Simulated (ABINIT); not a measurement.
**A GW chain in ABINIT: GaS (P6_3/mmc)**

Wanted: ground state, empty states, screening and self-energy for GaS (P6_3/mmc).

Program: ABINIT 10.8.3. Level of theory: PBE and many-body steps on it, plane waves. Results are calculated unless marked as measured.

**The experiments to reproduce.**

- Gap 3.05 eV: direct gap; 77 K; bulk crystal (earlier work) (quoted in “Vapor-liquid-solid growth of highly-mismatched semiconductor nanowires with high-fidelity van der Waals layer stacking”, 2022, arxiv:2211.03366).

- Gap 2.58 eV: indirect gap from Tauc plot; optical absorption, Tauc plot; 300 K; bulk crystal (layered crystal grown by chemical vapour transport with I2) (“Photoelectric Properties of GaS1−xSex (0 ≤ x ≤ 1) Layered Crystals”, 2024, pmc:11054839).

- Gap 2.52 eV: optical gap from photocurrent edge; photoconductivity spectroscopy; bulk crystal (thick flake, 300-350 nm, on Au electrodes) (“Growth and Liquid-Phase Exfoliation of GaSe1−xSx Crystals”, 2022, pmc:9605154).

## (1) The structure

The structure is hexagonal, space group P6_3/mmc (No. 194). Conventional cell: a = 3.585 Å, b = 3.585 Å, c = 15.500 Å, α = 90.00°, β = 90.00°, γ = 120.00°. Nearest to Ga lie 3 S at 2.34 Å and 1 Ga at 2.48 Å. Nearest to S lie 3 Ga at 2.34 Å. Farther neighbours and most contacts between anions are not listed.

Coordinates:

```cif
data_structure
_symmetry_space_group_name_H-M 'P6_3/mmc'
_symmetry_Int_Tables_number 194
_cell_length_a 3.5850
_cell_length_b 3.5850
_cell_length_c 15.5000
_cell_angle_alpha 90.000
_cell_angle_beta 90.000
_cell_angle_gamma 120.000
_cell_volume 172.52
loop_
_atom_site_label
_atom_site_type_symbol
_atom_site_symmetry_multiplicity
_atom_site_Wyckoff_symbol
_atom_site_fract_x
_atom_site_fract_y
_atom_site_fract_z
_atom_site_occupancy
Ga1 Ga 4 f 0.33333 0.66667 0.17000 1
S1 S 4 f 0.33333 0.66667 0.60000 1
```

The cell and positions come from the Crystallography Open Database and are kept as given unless a step says otherwise.

## (2) Ground state

This step: ABINIT 10.8.3; DFT, PBE, plane waves, norm-conserving pseudopotentials.

The ground-state density comes first.

run.abi reads:

```
acell 3*1.0 Angstrom
rprim 
  3.585000000019 -0.000000000004 0.000000000000
  -1.792500000006 3.104701072586 0.000000000000
  0.000000000000 0.000000000000 15.500000000000
ntypat 2
znucl 31 16
natom 8
typat 1 1 1 1 2 2 2 2
xred 
  0.333333333333 0.666666666667 0.170000000000
  0.666666666667 0.333333333333 0.670000000000
  0.333333333333 0.666666666667 0.330000000000
  0.666666666667 0.333333333333 0.830000000000
  0.333333333333 0.666666666667 0.600000000000
  0.666666666667 0.333333333333 0.100000000000
  0.333333333333 0.666666666667 0.900000000000
  0.666666666667 0.333333333333 0.400000000000
pp_dirpath "pseudos"
pseudos "Ga.upf, S.upf"
ecut 45
ngkpt 6 6 2
nshiftk 1
shiftk 0 0 0
kptopt 1
chksymbreak 0
nband 62
occopt 1
tolvrs 1e-10
nstep 60
prtwf 0
optforces 0
optstress 0
indata_prefix "in"
outdata_prefix "out"
tmpdata_prefix "tmp"
```

Run with:

```bash
> OMP_NUM_THREADS=1 mpirun -n 8 abinit run.abi > log
```

Numbers of over 12 decimals in the logs are rounded to 6 here.

The program printed:

```text
.Version 10.8.3 of ABINIT. v10.8.2 released Aug 2026.

 Symmetries : space group P6_3/m m c (#194); Bravais hP (primitive hexag.)
================================================================================
 Values of the parameters that define the memory need of the present run
     intxc =       0    ionmov =       0      iscf =       7    lmnmax =       6
     lnmax =       6     mgfft =     180  mpssoang =       3    mqgrid =    8846
     natom =       8  nloc_mem =       1    nspden =       1   nspinor =       1
    nsppol =       1      nsym =      24    n1xccc =    2501    ntypat =       2
    occopt =       1   xclevel =       2
-    mband =          62        mffmem =           1         mkmem =           2
       mpw =       16842          nfft =      364500          nkpt =          14
================================================================================
  Rough estimation (10% accuracy) of disk space for files :
================================================================================

--------------------------------------------------------------------------------
------------- Echo of variables that govern the present computation ------------
--------------------------------------------------------------------------------
 -outvars: echo values of preprocessed input variables --------
            acell      1.8897261259E+00  1.8897261259E+00  1.8897261259E+00 Bohr

      chksymbreak           0
             ecut      4.50000000E+01 Hartree
-          fftalg         312

              ixc     -101130
              kpt      0.00000000E+00  0.00000000E+00  0.00000000E+00
                       1.66666667E-01  0.00000000E+00  0.00000000E+00
                       3.33333333E-01  0.00000000E+00  0.00000000E+00
                       5.00000000E-01  0.00000000E+00  0.00000000E+00
                       1.66666667E-01  1.66666667E-01  0.00000000E+00
                       3.33333333E-01  1.66666667E-01  0.00000000E+00
                       3.33333333E-01  3.33333333E-01  0.00000000E+00
                       0.00000000E+00  0.00000000E+00  5.00000000E-01
                       1.66666667E-01  0.00000000E+00  5.00000000E-01
                       3.33333333E-01  0.00000000E+00  5.00000000E-01
                       5.00000000E-01  0.00000000E+00  5.00000000E-01
[...]
kptrlatt        6    0    0      0    6    0      0    0    2
          kptrlen      4.06480090E+01
P           mkmem           2
            natom           8
            nband          62
            ngfft          45      45     180
             nkpt          14
            nstep          60
             nsym          24
           ntypat           2
              occ      2.000000  2.000000  2.000000  2.000000  2.000000  2.000000
                       2.000000  2.000000  2.000000  2.000000  2.000000  2.000000
                       2.000000  2.000000  2.000000  2.000000  2.000000  2.000000
                       2.000000  2.000000  2.000000  2.000000  2.000000  2.000000
                       2.000000  2.000000  2.000000  2.000000  2.000000  2.000000
                       2.000000  2.000000  2.000000  2.000000  2.000000  2.000000
                       2.000000  2.000000  2.000000  2.000000  2.000000  2.000000
                       2.000000  2.000000  2.000000  2.000000  2.000000  2.000000
                       2.000000  2.000000  2.000000  2.000000  2.000000  2.000000
                       0.000000  0.000000  0.000000  0.000000  0.000000  0.000000
                       0.000000  0.000000
        optforces           0
        optstress           0
            prtwf           0
            rprim      3.5850000000E+00 -4.0000000000E-12  0.0000000000E+00
[...]
spgroup         194

           tolvrs      1.00000000E-10

             xred      3.3333333333E-01  6.6666666667E-01  1.7000000000E-01
[...]
znucl       31.00000   16.00000

================================================================================

 chkinp: Checking input parameters for consistency.

================================================================================
== DATASET  1 ==================================================================
-   mpi_nproc: 8, omp_nthreads: 1 (-1 if OMP is not activated)

--- !DatasetInfo
iteration_state: {dtset: 1, }
dimensions: {natom: 8, nkpt: 14, mband: 62, nsppol: 1, nspinor: 1, nspden: 1, mpw: 16842, }
cutoff_energies: {ecut:  45.0, pawecutdg:  -1.0, }
electrons: {nelect:   1.08000000E+02, charge:   0.00000000E+00, occopt:   1.00000000E+00, tsmear:   1.00000000E-02, }

 Real(R)+Recip(G) space primitive vectors, cartesian coordinates (Bohr,Bohr^-1):
 R(1)=  6.7746682  0.0000000  0.0000000  G(1)=  0.1476087  0.0852219  0.0000000
 R(2)= -3.3873341  5.8670347  0.0000000  G(2)=  0.0000000  0.1704439  0.0000000
 R(3)=  0.0000000  0.0000000 29.2907550  G(3)=  0.0000000  0.0000000  0.0341405
 Unit cell volume ucvol=  1.1642259E+03 bohr^3
 Angles (23,13,12)=  9.00000000E+01  9.00000000E+01  1.20000000E+02 degrees

 getcut: wavevector=  0.0000  0.0000  0.0000  ngfft=  45  45 180
         ecut(hartree)=     45.000   => boxcut(ratio)=   2.03503

--- Pseudopotential description ------------------------------------------------
- Ga Generated using ONCVPSP code by D. R. Hamann
[...]
1.33473027E+04                                ecore*ucvol(ha*bohr**3)
--------------------------------------------------------------------------------

_setup2: Arith. and geom. avg. npw (full set) are   16791.708   16791.699

================================================================================

--- !BeginCycle
iteration_state: {dtset: 1, }
solver: {iscf: 7, nstep: 60, nline: 4, wfoptalg: 0, }
tolerances: {tolvrs: 1.00E-10, }

     iter   Etot(hartree)      deltaE(h)  residm     vres2
 ETOT  1  -1011.1486650660    -1.011E+03 5.013E-01 1.158E+05
 ETOT  2  -1017.4800816365    -6.331E+00 1.008E-01 3.188E+05
 ETOT  3  -1035.1118734888    -1.763E+01 4.539E-02 2.534E+04
 ETOT  4  -1036.3410186770    -1.229E+00 3.137E-02 1.461E+04
 ETOT  5  -1036.8875618508    -5.465E-01 1.828E-02 7.122E+03
 ETOT  6  -1037.2227275442    -3.352E-01 1.188E-02 3.022E+03
 ETOT  7  -1037.3820529679    -1.593E-01 2.062E-03 8.766E+02
 ETOT  8  -1037.4441821045    -6.213E-02 2.346E-03 3.793E+01
 ETOT  9  -1037.4451895656    -1.007E-03 1.900E-03 7.609E+00
 ETOT 10  -1037.4458139757    -6.244E-04 1.150E-03 1.936E-03
 ETOT 11  -1037.4458143996    -4.239E-07 4.901E-04 2.649E-03
 ETOT 12  -1037.4458145831    -1.835E-07 1.581E-04 1.225E-04
 ETOT 13  -1037.4458145933    -1.019E-08 1.427E-04 4.445E-06
 ETOT 14  -1037.4458145935    -2.444E-10 5.630E-05 5.047E-08
 ETOT 15  -1037.4458145936    -4.502E-11 6.774E-05 4.115E-09
 ETOT 16  -1037.4458145935     5.275E-11 4.060E-05 4.876E-11

 At SCF step   16       vres2   =  4.88E-11 < tolvrs=  1.00E-10 =>converged.

--- !ResultsGS
iteration_state: {dtset: 1, }
comment   : Summary of ground state results
lattice_vectors:
- [  6.7746682,  -0.0000000,   0.0000000, ]
- [ -3.3873341,   5.8670347,   0.0000000, ]
- [  0.0000000,   0.0000000,  29.2907550, ]
lattice_lengths: [   6.77467,    6.77467,   29.29075, ]
lattice_angles: [ 90.000,  90.000, 120.000, ] # degrees, (23, 13, 12)
lattice_volume:   1.1642259E+03
convergence: {deltae:  5.275E-11, res2:  4.876E-11, residm:  4.060E-05, diffor:  0.000E+00, }
etotal    :  -1.03744581E+03
entropy   :   0.00000000E+00
fermie    :   1.66354560E-01
cartesian_stress_tensor: null
pressure_GPa: null
xred      :
- [  3.3333E-01,   6.6667E-01,   1.7000E-01, Ga]
- [  6.6667E-01,   3.3333E-01,   6.7000E-01, Ga]
- [  3.3333E-01,   6.6667E-01,   3.3000E-01, Ga]
- [  6.6667E-01,   3.3333E-01,   8.3000E-01, Ga]
- [  3.3333E-01,   6.6667E-01,   6.0000E-01,  S]
- [  6.6667E-01,   3.3333E-01,   1.0000E-01,  S]
- [  3.3333E-01,   6.6667E-01,   9.0000E-01,  S]
- [  6.6667E-01,   3.3333E-01,   4.0000E-01,  S]
cartesian_forces: null
force_length_stats: {min: null, max: null, mean: null, }

 Integrated electronic density in atomic spheres:
 ------------------------------------------------
 Atom  Sphere_radius  Integrated_density
[...]
================================================================================

 ----iterations are completed or convergence reached----

 Mean square residual over all n,k,spin=   17.151E-08; max=  40.602E-06
 reduced coordinates (array xred) for    8 atoms
[...]
0.666666666667      0.333333333333      0.830000000000
       0.333333333333      0.666666666667      0.600000000000
       0.666666666667      0.333333333333      0.100000000000
       0.333333333333      0.666666666667      0.900000000000
       0.666666666667      0.333333333333      0.400000000000
 rms dE/dt=  0.0000E+00; max dE/dt=  0.0000E+00; dE/dt below (all hartree)
    1       0.000000000000      0.000000000000      0.000000000000
    2       0.000000000000      0.000000000000      0.000000000000
    3       0.000000000000      0.000000000000      0.000000000000
    4       0.000000000000      0.000000000000      0.000000000000
    5       0.000000000000      0.000000000000      0.000000000000
    6       0.000000000000      0.000000000000      0.000000000000
    7       0.000000000000      0.000000000000      0.000000000000
    8       0.000000000000      0.000000000000      0.000000000000

 cartesian coordinates (angstrom) at end:
    1      2.33e-12     2.069801     2.635000
    2      1.792500     1.034900    10.385000
    3      2.33e-12     2.069801     5.115000
    4      1.792500     1.034900    12.865000
    5      2.33e-12     2.069801     9.300000
    6      1.792500     1.034900     1.550000
    7      2.33e-12     2.069801    13.950000
    8      1.792500     1.034900     6.200000
 length scales=  1.889726125908  1.889726125908  1.889726125908 bohr
              =  1.000000000000  1.000000000000  1.000000000000 angstroms
 prteigrs : about to open file out_EIG
 Fermi (or HOMO) energy (hartree) =   0.16635   Average Vxc (hartree)=  -0.35156
 Eigenvalues (hartree) for nkpt=  14  k points:
 kpt#   1, nband= 62, wtk=  0.01389, kpt=  0.0000  0.0000  0.0000 (reduced coord)
  -5.11966   -5.11966   -5.11962   -5.11962   -3.30698   -3.30698   -3.30695   -3.30695
  -3.30693   -3.30693   -3.30690   -3.30690   -3.30534   -3.30531   -3.30488   -3.30476
  -0.38444   -0.38441   -0.38000   -0.38000   -0.37999   -0.37999   -0.37816   -0.37816
  -0.37810   -0.37810   -0.37696   -0.37696   -0.37692   -0.37692   -0.37590   -0.37509
  -0.37200   -0.37200   -0.37176   -0.37176   -0.35600   -0.34879   -0.34526   -0.33761
  -0.08884   -0.07202   -0.00446    0.03833    0.10662    0.10662    0.10991    0.10991
   0.11060    0.11060    0.11315    0.11401    0.11401    0.16635    0.22675    0.25253
   0.27084    0.27849    0.33695    0.33695    0.34121    0.34121
 prteigrs : prtvol=0 or 1, do not print more k-points.

--- !EnergyTerms
iteration_state     : {dtset: 1, }
comment             : Components of total free energy in Hartree
kinetic             :  4.96829883217626E+02
hartree             :  5.25214326165818E+02
xc                  : -1.15967059293163E+02
Ewald energy        : -3.98467321363981E+02
psp_core            :  1.14645300816378E+01
local_psp           : -1.32563979736012E+03
non_local_psp       : -2.30880376041328E+02
total_energy        : -1.03744581459351E+03
total_energy_eV     : -2.82303387701805E+04
band_energy         : -1.37053690444809E+02

== END DATASET(S) ==============================================================
================================================================================

 -outvars: echo values of variables after computation  --------
           etotal     -1.0374458146E+03
            nband          62
             nkpt          14
          spgroup         194
 [... the other variables as echoed above ...]

 Calculation completed.
```

Run time: 4.3 min. Hardware: 8 MPI ranks of Intel Xeon Platinum 8259CL at 2.50GHz (Skylake/Cascade Lake), shared host; peak memory 1.7 GiB; 35 min of CPU time.

This step gave:

- total energy: -28230.3388 eV
- gap: 1.582 eV
- k of the valence top: 0, 0, 0
- k of the conduction bottom: 0.5, 0, 0
- least direct gap: 1.644 eV

The gap is indirect, with the least direct gap 0.06 eV higher.

(Continued in part 2 of 3.)

[Paths, hosts, dates, memory and timing lines, banners, echoed tables and standing remarks are left out of the program output.]

[Logs are printed without paths, hosts, clocks, repeated set-up lines and the standing remarks that a program may print on its own settings, such as how far it seeks lower states.]

[Runs of the session that timed out or met a known fault of the program may be left out.]

[Hosts, paths, dates, database ids (printed as entryN), source tags and the programs' standing remarks are cut or masked in the printed files.]

[G0W0 gaps are taken among the corrected bands and points alone; a level outside them can change the order at an edge.]

[Where the unnamed code stands beside ABINIT at settings called matched, ABINIT's density can come from a denser mesh and the files from another edition; pairs whose starting gaps differed by over 0.03 eV were left out, so agreement reads better than it is.]
